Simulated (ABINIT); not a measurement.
**Beyond one shot: Cl (Cmce)**

Aim: iterate the self-energy on Cl (Cmce) and follow the gap from cycle to cycle.

Calculated with ABINIT 10.8.3; PBE and many-body steps on it, plane waves.

Report form: the programs' logs are mostly left out.

**1. Set-up**

It takes space group Cmce (No. 64, orthorhombic). Conventional cell: a = 6.290 Å, b = 4.500 Å, c = 8.210 Å, α = 90.00°, β = 90.00°, γ = 90.00°. Nearest to Cl lie 1 Cl at 2.02 Å.

The cell and positions come from the Crystallography Open Database and are kept as given unless a step says otherwise.

**2. Empty states on the mesh, 4×4×2 mesh, 163 bands**

This step: ABINIT 10.8.3; DFT, PBE, plane waves, norm-conserving pseudopotentials.

The sums over transitions need many empty states on a uniform mesh; this step solves for them.

run.abi reads:

```
acell 3*1.0 Angstrom
rprim 
  3.145000000000 -2.250000000000 0.000000000000
  3.145000000000 2.250000000000 0.000000000000
  0.000000000000 0.000000000000 8.210000000000
ntypat 1
znucl 17
natom 4
typat 1 1 1 1
xred 
  0.870000000000 0.130000000000 0.100000000000
  0.630000000000 0.370000000000 0.600000000000
  0.130000000000 0.870000000000 0.900000000000
  0.370000000000 0.630000000000 0.400000000000
pp_dirpath "pseudos"
pseudos "Cl.upf"
ecut 25
ngkpt 4 4 2
nshiftk 1
shiftk 0 0 0
kptopt 1
chksymbreak 0
irdden 1
istwfk *1
nband 163
prtvol 0
optdriver 6
gwr_task "HDIAGO"
paral_kgb 0
occopt 1
indata_prefix "in"
outdata_prefix "out"
tmpdata_prefix "tmp"
```

On the command line:

```bash
OMP_NUM_THREADS=1 mpirun -n 4 abinit run.abi > log
```

Elapsed: 4.3 min, on 4 MPI ranks of Arm Neoverse V1, shared host; peak memory 4.9 GiB; 17 min of CPU time.

Numbers from this step:

| Item | Value |
| --- | --- |
| gap | 2.469 eV |
| k of the valence top | 0.5, 0.5, 0 |
| k of the conduction bottom | 0, 0, 0 |
| least direct gap | 2.525 eV |
| k points computed | 14 |
| lowest point of the top converged band, above the valence top | 61.6846 eV |

On this mesh the gap is 2.469 eV.

The density comes from a self-consistent run that is not shown.

**3. Screening, 4×4×2 mesh, 155 bands, screening to 130.6 eV**

The RPA dielectric matrix is built and inverted for each q.

This step: RPA screening on PBE, plane waves, norm-conserving pseudopotentials.

run.abi: that of step 2 with these lines changed.

```diff
@@ -22,10 +22,11 @@
 chksymbreak 0
-irdden 1
 istwfk *1
-nband 163
-prtvol 0
-optdriver 6
-gwr_task "HDIAGO"
-paral_kgb 0
 occopt 1
+irdwfk 1
+optdriver 3
+nband 155
+ecuteps 4.8
+inclvkb 2
+awtr 1
+symchi 1
 indata_prefix "in"
```

The job ended after 2.4 min (4 MPI ranks; peak memory 1.9 GiB).

This step gave:

```
ε∞ with local fields, on this mesh, along the program's q direction : 2.812
the same without local fields                                       : 3.461
plasma frequency                                                    : 18.23 eV
plane waves in the screening matrix                                 : 403
```

Local fields lower ε∞ by 19 %. On a Γ-centred mesh this coarse the value itself is usually too large, while a short band sum pulls it down.

**4. G0W0**

The self-energy is evaluated for the states that the input lists, and the levels follow from it, in one-shot runs by the linearised quasiparticle equation.

This step: G0W0 on PBE, plane waves, norm-conserving pseudopotentials.

run.abi: that of step 3 with these lines changed.

```diff
@@ -25,8 +25,17 @@
 irdwfk 1
-optdriver 3
+optdriver 4
 nband 155
+gwcalctyp 0
+ecutsigx 25
+symsigma 1
+nkptgw 2
+kptgw 
+  0.5000000000 0.5000000000 0.0000000000
+  0.0000000000 0.0000000000 0.0000000000
+bdgw 
+  13 16
+  13 16
 ecuteps 4.8
-inclvkb 2
-awtr 1
-symchi 1
+irdscr 1
+ppmodel 1
 indata_prefix "in"
```

It took 36 s on 4 MPI ranks; peak memory 2 GiB.

This step gave:

```
G0W0 gap on the points computed              : 5.631 eV
starting gap on the mesh                     : 2.469 eV
k of the valence top                         : 0.5, 0.5, 0
k of the conduction bottom                   : 0, 0, 0
Z at the valence top                         : 0.791
Z at the conduction bottom                   : 0.794
least direct G0W0 gap on the computed points : 5.684 eV
```

The gap on the mesh goes from 2.47 eV to 5.63 eV, a correction of +3.16 eV.

**5. evGW0, cycle 1**

This step: evGW0 on PBE, plane waves, norm-conserving pseudopotentials.

run.abi: that of step 4 with these lines changed.

```diff
@@ -27,12 +27,36 @@
 nband 155
-gwcalctyp 0
+gwcalctyp 10
 ecutsigx 25
 symsigma 1
-nkptgw 2
+nkptgw 14
 kptgw 
+  0.0000000000 0.0000000000 0.0000000000
+  0.2500000000 0.0000000000 0.0000000000
+  0.5000000000 0.0000000000 0.0000000000
+  0.2500000000 0.2500000000 0.0000000000
+  0.5000000000 0.2500000000 0.0000000000
+  -0.2500000000 0.2500000000 0.0000000000
   0.5000000000 0.5000000000 0.0000000000
-  0.0000000000 0.0000000000 0.0000000000
+  0.0000000000 0.0000000000 0.5000000000
+  0.2500000000 0.0000000000 0.5000000000
+  0.5000000000 0.0000000000 0.5000000000
+  0.2500000000 0.2500000000 0.5000000000
+  0.5000000000 0.2500000000 0.5000000000
+  -0.2500000000 0.2500000000 0.5000000000
+  0.5000000000 0.5000000000 0.5000000000
 bdgw 
-  13 16
-  13 16
+  5 18
+  5 18
+  5 18
+  5 18
+  5 18
+  5 18
+  5 18
+  5 18
+  5 18
+  5 18
+  5 18
+  5 18
+  5 18
+  5 18
 ecuteps 4.8
```

It took 21 min on 4 MPI ranks; peak memory 2.4 GiB.

This step gave:

```
quasiparticle gap on the mesh                         : 6.344 eV
gap of the density functional on the mesh             : 2.469 eV
k of the valence top                                  : 0.5, 0, 0.5
k of the conduction bottom                            : 0, 0, 0
Z at the valence top                                  : 0.789
Z at the conduction bottom                            : 0.794
least direct quasiparticle gap on the computed points : 6.512 eV
```

Against G0W0 in ABINIT (4×4×2 mesh, 155 bands, screening to 130.6 eV, Godby-Needs plasmon pole), the gap moves by +0.713 eV. This first cycle still uses the starting levels; it takes the full correction, at all points of the mesh, and its linearised value is 5.537 eV, which differs from the one-shot value, so the two runs differ in points or set-up as well.

**6. evGW0, cycle 2**

The corrected levels of the last cycle go back in.

run.abi: that of step 5 with these lines changed.

```diff
@@ -64,2 +64,3 @@
 ppmodel 1
+irdqps 1
 indata_prefix "in"
```

Wall time 22 min (4 MPI ranks); peak memory 2.4 GiB.

Numbers from this step:

| Quantity | Value |
| --- | --- |
| quasiparticle gap on the mesh | 5.945 eV |
| gap of the density functional on the mesh | 2.469 eV |
| k of the valence top | 0.5, 0, 0.5 |
| k of the conduction bottom | 0, 0, 0 |
| least direct quasiparticle gap on the computed points | 6.105 eV |

Against the cycle before, the gap moves by −0.399 eV.

**7. evGW0, cycle 3**

run.abi is that of step 6.

Run time: 22 min. Hardware: 4 MPI ranks; peak memory 2.4 GiB; 86 min of CPU time.

This step gave:

- quasiparticle gap on the mesh: 5.984 eV
- gap of the density functional on the mesh: 2.469 eV
- k of the valence top: 0.5, 0, 0.5
- k of the conduction bottom: 0, 0, 0
- least direct quasiparticle gap on the computed points: 6.146 eV

Against the cycle before, the gap moves by +0.039 eV.

**8. evGW0, cycle 4**

run.abi is that of step 7.

The job ended after 22 min (4 MPI ranks; peak memory 2.4 GiB).

This step gave:

* quasiparticle gap on the mesh: 5.98 eV
* gap of the density functional on the mesh: 2.469 eV
* k of the valence top: 0.5, 0, 0.5
* k of the conduction bottom: 0, 0, 0
* least direct quasiparticle gap on the computed points: 6.141 eV

Against the cycle before, the gap moves by −0.004 eV.

**9. Screening, 4×4×2 mesh, 155 bands, screening to 130.6 eV**

This step: RPA screening on PBE, plane waves, norm-conserving pseudopotentials.

run.abi reads:

```
acell 3*1.0 Angstrom
rprim 
  3.145000000000 -2.250000000000 0.000000000000
  3.145000000000 2.250000000000 0.000000000000
  0.000000000000 0.000000000000 8.210000000000
ntypat 1
znucl 17
natom 4
typat 1 1 1 1
xred 
  0.870000000000 0.130000000000 0.100000000000
  0.630000000000 0.370000000000 0.600000000000
  0.130000000000 0.870000000000 0.900000000000
  0.370000000000 0.630000000000 0.400000000000
pp_dirpath "pseudos"
pseudos "Cl.upf"
ecut 25
ngkpt 4 4 2
nshiftk 1
shiftk 0 0 0
kptopt 1
chksymbreak 0
istwfk *1
occopt 1
irdwfk 1
optdriver 3
nband 155
ecuteps 4.8
inclvkb 2
awtr 1
symchi 1
gwcalctyp 10
mbpt_sciss 3.632 eV
nqptdm 1
qptdm 
  0 0 0
indata_prefix "in"
outdata_prefix "out"
tmpdata_prefix "tmp"
```

Run time: 27 s. Hardware: 4 MPI ranks; peak memory 1.9 GiB.

This step gave:

| Quantity | Value |
| --- | --- |
| ε∞ with local fields, on this mesh, along the program's q direction | 2.235 |
| the same without local fields | 2.642 |
| plasma frequency | 18.23 eV |
| plane waves in the screening matrix | 403 |

This screening uses the functional's bands under a rigid shift, the mean opening of the cycle before.

**10. Screening, 4×4×2 mesh, 155 bands, screening to 130.6 eV**

This step: RPA screening on PBE from quasiparticle energies, plane waves, norm-conserving pseudopotentials.

run.abi: that of step 9 with these lines changed.

```diff
@@ -31,7 +31,19 @@
 symchi 1
+irdqps 1
 gwcalctyp 10
-mbpt_sciss 3.632 eV
-nqptdm 1
+nqptdm 13
 qptdm 
-  0 0 0
+  0.2500000000 0.0000000000 0.0000000000
+  0.5000000000 0.0000000000 0.0000000000
+  0.2500000000 0.2500000000 0.0000000000
+  0.5000000000 0.2500000000 0.0000000000
+  -0.2500000000 0.2500000000 0.0000000000
+  0.5000000000 0.5000000000 0.0000000000
+  0.0000000000 0.0000000000 0.5000000000
+  0.2500000000 0.0000000000 0.5000000000
+  0.5000000000 0.0000000000 0.5000000000
+  0.2500000000 0.2500000000 0.5000000000
+  0.5000000000 0.2500000000 0.5000000000
+  -0.2500000000 0.2500000000 0.5000000000
+  0.5000000000 0.5000000000 0.5000000000
 indata_prefix "in"
```

mrgscr.stdin reads:

```
2
merged
q0_SCR
out_SCR
1
```

On the command line:

```bash
OMP_NUM_THREADS=1 mpirun -n 4 abinit run.abi > log; mrgscr < mrgscr.stdin
```

It took 2 min on 4 MPI ranks; peak memory 1.8 GiB.

Numbers from this step:

* plasma frequency: 18.23 eV
* plane waves in the screening matrix: 403

This screening reads the quasiparticle levels of the cycle before.

**11. evGW, cycle 1**

This step: evGW on PBE, plane waves, norm-conserving pseudopotentials.

run.abi: that of step 10 with these lines changed.

```diff
@@ -25,12 +25,10 @@
 irdwfk 1
-optdriver 3
+optdriver 4
 nband 155
-ecuteps 4.8
-inclvkb 2
-awtr 1
-symchi 1
-irdqps 1
 gwcalctyp 10
-nqptdm 13
-qptdm 
+ecutsigx 25
+symsigma 1
+nkptgw 14
+kptgw 
+  0.0000000000 0.0000000000 0.0000000000
   0.2500000000 0.0000000000 0.0000000000
@@ -48,2 +46,21 @@
   0.5000000000 0.5000000000 0.5000000000
+bdgw 
+  5 18
+  5 18
+  5 18
+  5 18
+  5 18
+  5 18
+  5 18
+  5 18
+  5 18
+  5 18
+  5 18
+  5 18
+  5 18
+  5 18
+ecuteps 4.8
+irdscr 1
+ppmodel 1
+irdqps 1
 indata_prefix "in"
```

On the command line:

```bash
OMP_NUM_THREADS=1 mpirun -n 4 abinit run.abi > log
```

Run time: 22 min. Hardware: 4 MPI ranks; peak memory 2.4 GiB.

Numbers from this step:

```
quasiparticle gap on the mesh                         : 6.745 eV
gap of the density functional on the mesh             : 2.469 eV
k of the valence top                                  : 0.5, 0, 0.5
k of the conduction bottom                            : 0, 0, 0
least direct quasiparticle gap on the computed points : 6.903 eV
```

Against G0W0 in ABINIT (4×4×2 mesh, 155 bands, screening to 130.6 eV, Godby-Needs plasmon pole), the gap moves by +1.114 eV.

**12. Screening, 4×4×2 mesh, 155 bands, screening to 130.6 eV**

This step: RPA screening on PBE, plane waves, norm-conserving pseudopotentials.

run.abi reads:

```
acell 3*1.0 Angstrom
rprim 
  3.145000000000 -2.250000000000 0.000000000000
  3.145000000000 2.250000000000 0.000000000000
  0.000000000000 0.000000000000 8.210000000000
ntypat 1
znucl 17
natom 4
typat 1 1 1 1
xred 
  0.870000000000 0.130000000000 0.100000000000
  0.630000000000 0.370000000000 0.600000000000
  0.130000000000 0.870000000000 0.900000000000
  0.370000000000 0.630000000000 0.400000000000
pp_dirpath "pseudos"
pseudos "Cl.upf"
ecut 25
ngkpt 4 4 2
nshiftk 1
shiftk 0 0 0
kptopt 1
chksymbreak 0
istwfk *1
occopt 1
irdwfk 1
optdriver 3
nband 155
ecuteps 4.8
inclvkb 2
awtr 1
symchi 1
gwcalctyp 10
mbpt_sciss 4.404 eV
nqptdm 1
qptdm 
  0 0 0
indata_prefix "in"
outdata_prefix "out"
tmpdata_prefix "tmp"
```

Run time: 27 s. Hardware: 4 MPI ranks; peak memory 1.7 GiB; 1.8 min of CPU time.

Numbers from this step:

| Item | Value |
| --- | --- |
| ε∞ with local fields, on this mesh, along the program's q direction | 2.168 |
| the same without local fields | 2.543 |
| plasma frequency | 18.23 eV |
| plane waves in the screening matrix | 403 |

This screening uses the functional's bands under a rigid shift, the mean opening of the cycle before.

**13. Screening, 4×4×2 mesh, 155 bands, screening to 130.6 eV**

This step: RPA screening on PBE from quasiparticle energies, plane waves, norm-conserving pseudopotentials.

run.abi: that of step 12 with these lines changed.

```diff
@@ -31,7 +31,19 @@
 symchi 1
+irdqps 1
 gwcalctyp 10
-mbpt_sciss 4.404 eV
-nqptdm 1
+nqptdm 13
 qptdm 
-  0 0 0
+  0.2500000000 0.0000000000 0.0000000000
+  0.5000000000 0.0000000000 0.0000000000
+  0.2500000000 0.2500000000 0.0000000000
+  0.5000000000 0.2500000000 0.0000000000
+  -0.2500000000 0.2500000000 0.0000000000
+  0.5000000000 0.5000000000 0.0000000000
+  0.0000000000 0.0000000000 0.5000000000
+  0.2500000000 0.0000000000 0.5000000000
+  0.5000000000 0.0000000000 0.5000000000
+  0.2500000000 0.2500000000 0.5000000000
+  0.5000000000 0.2500000000 0.5000000000
+  -0.2500000000 0.2500000000 0.5000000000
+  0.5000000000 0.5000000000 0.5000000000
 indata_prefix "in"
```

mrgscr.stdin is that of step 10.

On the command line:

```bash
OMP_NUM_THREADS=1 mpirun -n 4 abinit run.abi > log; mrgscr < mrgscr.stdin
```

Run time: 2 min. Hardware: 4 MPI ranks; peak memory 1.8 GiB; 8.1 min of CPU time.

This step gave:

- plasma frequency: 18.23 eV
- plane waves in the screening matrix: 403

This screening reads the quasiparticle levels of the cycle before.

(Part 1 of 2 ends here.)

[Paths, hosts, dates, memory and timing lines, banners, echoed tables and standing remarks are left out of the program output.]

[Logs are printed without paths, hosts, clocks, repeated set-up lines and the standing remarks that a program may print on its own settings, such as how far it seeks lower states.]

[Runs of the session that timed out or met a known fault of the program may be left out.]

[Hosts, paths, dates, database ids (printed as entryN), source tags and the programs' standing remarks are cut or masked in the printed files.]

[G0W0 gaps are taken among the corrected bands and points alone; a level outside them can change the order at an edge.]

[Where the unnamed code stands beside ABINIT at settings called matched, ABINIT's density can come from a denser mesh and the files from another edition; pairs whose starting gaps differed by over 0.03 eV were left out, so agreement reads better than it is.]
